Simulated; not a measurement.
GaSe (layers cut from the bulk crystal), computed twice by G0W0.

The cell holds 4 atoms: 2 Se and 2 Ga. Cell: a = 3.710 Å, b = 3.710 Å, c = 32.800 Å, α = 90.0°, β = 90.0°, γ = 120.0°. It derives from GaSe. Vacuum lies along c.

```xyz
4
Lattice="3.7103 0.0000 0.0000 -1.8551 3.2132 0.0000 0.0000 0.0000 32.8000" Properties=species:S:1:pos:R:3
Se    0.0000    0.0000   14.0108
Ga    0.0000    2.1421   15.1915
Ga    0.0000    2.1421   17.6086
Se    0.0000    0.0000   18.7892
```

The structure was relaxed with PBEsol-D3(BJ). The runs that relaxed it are not among those shown.

The first (start PBEsol, 6×6×1 mesh, 520 empty bands, screening to 70 eV, PAW set soft_1 files; 1 × NVIDIA H100 80GB HBM3 (shared by 6 runs) with 3 threads of AMD EPYC 7R13 (Zen 3), shared host) gave, on its mesh: starting gap 2.30 eV, G0W0 gap 3.60 eV, mean of 1 + 4πα/V (set by the cell height) 2.31, 27 s.

The second gave: starting gap 2.30 eV, G0W0 gap 3.48 eV, mean of 1 + 4πα/V (set by the cell height) 2.35, 19 s.

Q: What was changed in the input? Choose among start, files, mesh, bands and cutoff, frequency model or another key.

Changed: empty bands from 520 to 207 and screening cutoff (eV) from 70.0 to 38. The starting gap stayed, which rules out the functional and points to the GW step. Other changes could give like numbers; this is the one that was made.

Limits: not at the basis limit; coarse mesh for a sheet; no spin-orbit coupling.

[Paths, hosts, dates, memory and timing lines, banners, echoed tables and standing remarks are left out of the program output.]

[Logs are printed without paths, hosts, clocks, repeated set-up lines and the standing remarks that a program may print on its own settings, such as how far it seeks lower states.]

[Runs of the session that timed out or met a known fault of the program may be left out.]

[Cells called generated may have been cut or substituted from an entry of the Crystallography Open Database or the Materials Project.]

[Hosts, paths, dates, database ids (printed as entryN), source tags and the programs' standing remarks are cut or masked in the printed files.]
